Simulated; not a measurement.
# AlN (P6_3mc): W_Al, q = +1, part 2 of 2

Aim: the structure, spin and electronic states of W_Al in AlN (P6_3mc) with charge +1. The model is a cell of 72 host atoms with 1 Al taken out and 1 W put in.

Plane-wave PAW DFT, r2SCAN; relaxation and single points of a defect supercell at fixed charge in a uniform background.

So far: The structure; Geometry, r2SCAN.

## (2) Geometry, r2SCAN (continued)

Level of this step: plane-wave PAW DFT, r2SCAN; relaxation of all atoms of a defect supercell at fixed charge in a uniform background; PAW set soft_1.

Relaxation path:

```
step  energy less that of the first step (eV)  largest force component (eV/Å)
   1                                   0.0000                          4.7070
   2                                  -2.3648                          1.0838
   3                                  -2.9537                          0.2895
   4                                  -2.9647                          0.1230
   5                                  -2.9700                          0.0714
   6                                  -2.9705                          0.0371
   7                                  -2.9707                          0.0025
```

The atoms that moved most (Å, from the sites as typed, ahead of the random displacement, the mean shift of all atoms taken out):

```
atom      dx      dy      dz  length
 W34   0.006  -0.003  -0.171   0.171
 N35   0.110  -0.064  -0.034   0.132
 N43  -0.003   0.125  -0.032   0.129
 N11  -0.110  -0.059  -0.033   0.129
 N36   0.003  -0.002   0.092   0.092
Al33   0.046  -0.027  -0.051   0.074
 Al9  -0.044  -0.025  -0.048   0.070
Al41  -0.001   0.051  -0.048   0.070
```

The largest force component ends at 0.0025 eV/Å, within the tolerance of 0.02 eV/Å. The energy fell by 2.97 eV, counted from the randomly displaced start.

Neighbours of W34 at the end:

```
atom  distance (Å)
 N35         1.967
 N43         1.974
 N11         1.974
 N40         2.072
 N36         2.815
Al33         3.000
Al41         3.002
 Al9         3.002
```

## (3) Single point

Defect states can disperse in a cell of this size, so the energy is taken again at a 2×2×2 shifted mesh, on the relaxed structure. This run also reports how far each state near the gap is spread, and the spin density at the nuclei.

The sampling is now a 2×2×2 shifted mesh.

Contents of qp1_M2.point/input.yaml:

```yaml
crystal:
  checkpoint: "../qp1_M2.relax.run"
  host: checkpoint
total_charge: 1
basis:
  ecutwfc: 500
  xc_grid: 2
hamiltonian:
  xc: r2scan
  pseudopotentials: { kind: paw, paw: { folder: soft_1 } }
kpoints:
  mp_grid: { grid: [2, 2, 2], shift: [0.5, 0.5, 0.5] }
magnetization:
  spin_polarized: true
  initial_magnetization: 2
  spin_locking: { lock_magnetization: hard }
scf:
  occupations: { method: fermi_dirac, width: 0.01 }
  max_iter: 60
output:
  forces: true
  eigenvalues: true
  charged_corrections:
    epsilon: [4.49, 4.49, 4.72]
    static_epsilon: [8.15, 8.15, 9.65]
    defect_position: [0.444444, 0.555556, 0.499602]
  eigenstates: { localisation: true }
  populations: true
  efg: {}
checkpoint:
  read: "../qp1_M2.relax.run"
  write: "../qp1_M2.point.run"
  compress: false
  write_wavefunctions: false
  write_every: 100000
```

Command:

```bash
$ dft run input.yaml --threads 8 --pin off --max-ram 15073MiB --backend cpu --events-out ev --progress --plain --runs-dir out
```

Numbers of over 12 decimals in the logs are rounded to 6 here.

Log:

```text
[...]
crystal.checkpoint: the structure is that of <dir>, a `relax` run, at its step 7: its result, under r2scan at a charge of 1 e; 72 atoms read, 1 with a starting moment; crystal.structure_sha256 for this input is
W: output.efg is read without spin–orbit coupling, which moves field gradients at and beside such atoms by some per cent and up to a factor of two; PAW files take it under magnetization.noncollinear and magnetization.spin_orbit
[...]
Crystal: 72 atoms, lattice volume = 748.907 Å³
Basis set: ecut = 500 eV, 18913 PW (Γ), exchange–correlation on 144×144×150 points (8 copies of the dense FFT grid, shifted against one another)
Bands: 222, of which v1, the nominal top of the filled ones, is band 149 counted from 1 (148 counted from 0)
Symmetry: 1 space group operations
[...]
k-points: 4 of 8 (time reversal used)
[...]
Stability of the state it starts from, as read at its close in the collinear treatment: not read, because the mixer in use, unlike msr1, does not test its closes by its own steps (another_mixer); its run was given moments
Starting moments: Σ|m| = 2 μB on 1 of 72 sites; this step starts from the density that it was given
[...]
SCF iter   9: F=-43287.623466 eV  HF=-43287.623466 eV  |F-HF|=1.86e-9  |Δ(HF+E_count)|=   9.40e-9  Δρ=8.42e-7 (↑7.76e-7 ↓8.42e-7)  dr2=1.30e-8  dr2_τ=1.46e-10  dr2_m=3.20e-10  M=2.000 μB ∫|m|=2.137 μB  ethr=2.10e-11  ⟨swp⟩=3.5  Hψ=4106  notcnv=0
SCF 1 converged in 9 iterations: F = -43287.623466 eV  dr2 = 1.30e-8
[...]
this state was not tested for a lower state beside it, because the mixer in use, unlike msr1, does not test its closes by its own steps (another_mixer; see scf.mixing.algorithm and scf.lower_state_search)
SCF converged after 9 iterations
Magnetization: 2.0000 μB (150.0000 up, 148.0000 down)
Absolute magnetization: 2.1420 μB (∫|ρ↑−ρ↓|, with the PAW one-centre terms)
[...]
Per-site moments (μB) at R_I (Å): [(4.425849578830423e-5, 0.776713), (0.00300178, 0.767604), (-0.000347632, 0.776980), [... 69 left out ...]
Free energy (F): -43287.623466 eV
[...]
Internal energy: -43287.623466 eV  (E = F + TS)
E sigma→0 (E₀):  -43287.623466 eV
Fermi energy:    10.474603 (↑ 10.474603, ↓ 9.227474) eV
[...]
--- Forces (eV/Å), atoms counted from 1 ---
  atom   1  Al     0.02681362    -0.01407239    -0.02208131
  atom   2  Al     0.03588438     0.00442879     0.01855005
  [... 8 atoms left out ...]
  atom  11  N      0.04752052    -0.02862391     0.01526474
  [... 1 atom left out ...]
  atom  13  Al     0.02424916    -0.02176763    -0.01726121
  [... 20 atoms left out ...]
  atom  34  W     -0.10431090     0.05672506    -0.00806016
  atom  35  N      0.06775406    -0.03274656     0.01023768
  atom  36  N     -0.04316654     0.02774594     0.03451848
  atom  37  Al     0.03184123    -0.01874153    -0.02265766
  [... 2 atoms left out ...]
  atom  40  N     -0.04041022     0.01963755    -0.00187807
  atom  41  Al     0.03475373    -0.01661643    -0.03047767
  [... 1 atom left out ...]
  atom  43  N      0.04642929    -0.02889830     0.00773276
  [... 1 atom left out ...]
  atom  45  Al     0.03095726    -0.00986454    -0.01575336
  [... 27 atoms left out ...]
  max |Σ_I F_I| component: 2.28e-2 eV/Å
--- PAW observables at the nuclei: V_zz in 10²¹ V/m², potentials from the cell's mean, atoms counted from 1 ---
  [... 20 lines on atoms farther from the defect left out ...]
  atom  11  N  V_zz =    -0.890334   η = 0.1220   by run symmetry: allowed
            electrostatic potential = -516.460841 V   contact ρ = 1411.710640 e/Å³   contact ρ_s (e/Å³): all electrons +0.014533, valence +0.072031
  [... 2 lines on atoms farther from the defect left out ...]
  atom  13  Al V_zz =    +0.619677   η = 0.7488   by run symmetry: allowed
[...]
atom  34  W  V_zz =    +3.786287   η = 0.4760   by run symmetry: allowed
[...]
atom  35  N  V_zz =    -0.848175   η = 0.0606   by run symmetry: allowed
[...]
atom  36  N  V_zz =    +1.617902   η = 0.0028   by run symmetry: allowed
[...]
atom  37  Al V_zz =    +0.561630   η = 0.6889   by run symmetry: allowed
[...]
atom  40  N  V_zz =    +1.730058   η = 0.0039   by run symmetry: allowed
[...]
atom  41  Al V_zz =    +1.733778   η = 0.7355   by run symmetry: allowed
[...]
atom  43  N  V_zz =    -0.886552   η = 0.1223   by run symmetry: allowed
[...]
atom  45  Al V_zz =    +0.619376   η = 0.7512   by run symmetry: allowed
[...]
F Makov-Payne    = n/a  (the rows are of the electrons' constant alone; dft place-levels tells what screens the charge)
[...]
--- Band table (eV; the first three rows and the last of 8) ---
[...]
[... further k-points left out ...]
--- Löwdin populations: 72 sites ---
  site symbol       q [e]    m [muB]
     0     Al      1.8532     0.0003
     1     Al      1.8737     0.0111
  [... 8 atoms left out ...]
    10      N      5.9154     0.0417
  [... 1 atom left out ...]
    12     Al      1.8720     0.0090
  [... 20 atoms left out ...]
    33      W     12.7484     1.6587
    34      N      5.9123     0.0416
    35      N      6.0428    -0.0023
    36     Al      1.8720     0.0088
  [... 2 atoms left out ...]
    39      N      5.9379     0.0421
    40     Al      1.8720     0.0073
  [... 1 atom left out ...]
    42      N      5.9154     0.0417
  [... 1 atom left out ...]
    44     Al      1.8719     0.0090
  [... 27 atoms left out ...]
  spilling = 0.008067 (of n_electrons = 298.000000)
```

Wall time 1.9 min (8 threads of Arm Neoverse V1, shared host); peak memory 7.5 GiB; 13 min of CPU time.

Under r2SCAN at a 2×2×2 shifted mesh the largest force component on this structure is 0.10 eV/Å, so it isn't at rest in these settings.

States next to the filling edge at the first k-point, on the run's own zero (eigenstates.tsv). The participation number counts the atoms that a state is spread over, of 72; bands count from 0.

```
spin  band  energy (eV)  occupation  participation  largest share on  share
down   142        6.633        1.00           39.2               N63   0.05
down   143        6.647        1.00           40.3               N39   0.05
down   144        6.795        1.00           41.4               N36   0.05
down   145        6.826        1.00           38.1               N23   0.05
down   146        6.887        1.00           37.4               N56   0.05
down   147        6.983        1.00           41.0               N24   0.04
down   148       11.463        0.00            3.4               W34   0.52
down   149       11.514        0.00            3.4               W34   0.52
down   150       11.760        0.00            4.8               W34   0.43
down   151       11.978        0.00            4.5               W34   0.44
down   152       12.470        0.00            6.9               W34   0.35
  up   144        6.772        1.00           42.0               N36   0.04
  up   145        6.821        1.00           37.6               N23   0.05
  up   146        6.877        1.00           37.2               N56   0.05
  up   147        6.972        1.00           40.2               N24   0.04
  up   148        9.582        1.00            2.9               W34   0.57
  up   149        9.636        1.00            3.0               W34   0.56
  up   150       11.313        0.00            5.3               W34   0.40
  up   151       11.498        0.00            4.8               W34   0.43
  up   152       12.130        0.00            5.7               W34   0.39
  up   153       13.208        0.00           61.9                N3   0.03
  up   154       13.243        0.00           66.1               W34   0.02
```

Under r2SCAN at the first k-point of a 2×2×2 shifted mesh, the highest filled state is spin up, spread over 3 of 72 atoms, and the lowest empty one, 1.68 eV above it, is spin up, spread over 5 of 72 atoms.

Valence electrons by atom (Löwdin), nearest atoms first, with the excess over far atoms of the same element, which can also hold differences between inequivalent host sites (the log counts sites from 0):

```
atom  distance from the centre (Å)  electrons  excess
 W34                          0.17     12.748       -
 N40                          1.90      5.938  -0.127
 N43                          2.01      5.915  -0.149
 N11                          2.02      5.915  -0.149
 N35                          2.02      5.912  -0.152
 N36                          2.98      6.043  -0.022
Al45                          3.09      1.872   0.017
Al13                          3.09      1.872   0.017
```

The largest moments in the atoms' spheres: W34 0.76, N40 0.04, N35 0.04, N43 0.04, N11 0.04, Al33 0.00 μB.

Contact couplings A = (2/3) μ0 ge μB gN μN ρs / (2S h), for each element's most abundant magnetic isotope:

```
atom  isotope  distance from the centre (Å)  contact spin density (e/Å³)  A (MHz)
 W34     183W                          0.17                        -6.45    -90.0
Al33     27Al                          3.14                        0.217     18.8
 Al9     27Al                          3.14                        0.213     18.4
Al41     27Al                          3.13                        0.213     18.4
Al26     27Al                          3.16                        0.150     13.0
Al58     27Al                          3.16                        0.150     12.9
Al66     27Al                          3.15                        0.149     12.8
 Al2     27Al                          3.16                        0.149     12.8
Al10     27Al                          3.16                        0.149     12.8
Al42     27Al                          3.15                        0.148     12.8
```

From the caveats of place-levels on the r2SCAN run of this state at a 2×2×2 shifted mesh, each cut to its opening words:

- charge +1 (2 μB): its displacements don't fall off away from the defect: farther atoms stand 0.01 Å off the host's places
- charge +1 (2 μB): flagged: stability check not made

## (4) Summary of results

* charge: +1
* total moment: 2.00 μB, locked in the input
* energy gained in the first finished relaxation of this state as set up: 2.97 eV, from the randomly displaced start
* largest displacement from the ideal sites: 0.17 Å
* neighbours of W34: N 1.97, N 1.97, N 1.97, N 2.07, N 2.82, Al 3.00, Al 3.00, Al 3.00 Å
* correction by place-levels, image charge and alignment (r2SCAN): 0.58 eV
* move of W34 off its site: 0.17 Å
* highest filled state at the first k-point: spin up, spread over 3 of 72 atoms
* lowest empty state at the first k-point: 1.68 eV above it, spin up, spread over 5 of 72 atoms
* largest contact hyperfine coupling: -90 MHz (183W, W34)

In words: At charge +1 the cell relaxes by 2.97 eV from its start (a figure that depends in part on that start) in its first finished relaxation; after the last one (r2SCAN) atoms stand up to 0.17 Å from the ideal sites; at the first k-point the highest filled state is spread over 3 of 72 atoms and the lowest empty one lies 1.68 eV above it. place-levels (r2SCAN) holds charge +1 at 2 μB (lowest) and 0 μB (0.78 eV over the lowest), and puts (+2/+1) at 1.75 eV and (+1/0) at 3.50 eV above the valence top, with a gap of 4.88 eV. The energy fell by 2.971 eV from the randomly displaced start; against the sites as typed, W34 ends farthest off, by 0.17 Å, once the mean shift is taken out. Against a neutral run at the same places, place-levels reads the difference in charge as narrow (1.14 Å where it is widest against the cell, wide from 1.40 Å); the carrier so read can be that of either run. What this leaves open: r2SCAN makes the gap too small and tends to spread out bound carriers; spin–orbit coupling, which can matter with heavy atoms, is left out; force components of up to 0.10 eV/Å remain in a run at the final settings.

[Logs are printed without paths, hosts, clocks, repeated set-up lines and the standing remarks that a program may print on its own settings, such as how far it seeks lower states.]

[Hosts, paths, dates, database ids (printed as entryN), source tags and the programs' standing remarks are cut or masked in the printed files.]

[A defect's name tells the site on which it was built; relaxed atoms can leave that site.]

[For some hosts the program warned that the k-mesh of the response run may be too coarse for force constants and the static dielectric constant; such warnings are not shown here.]
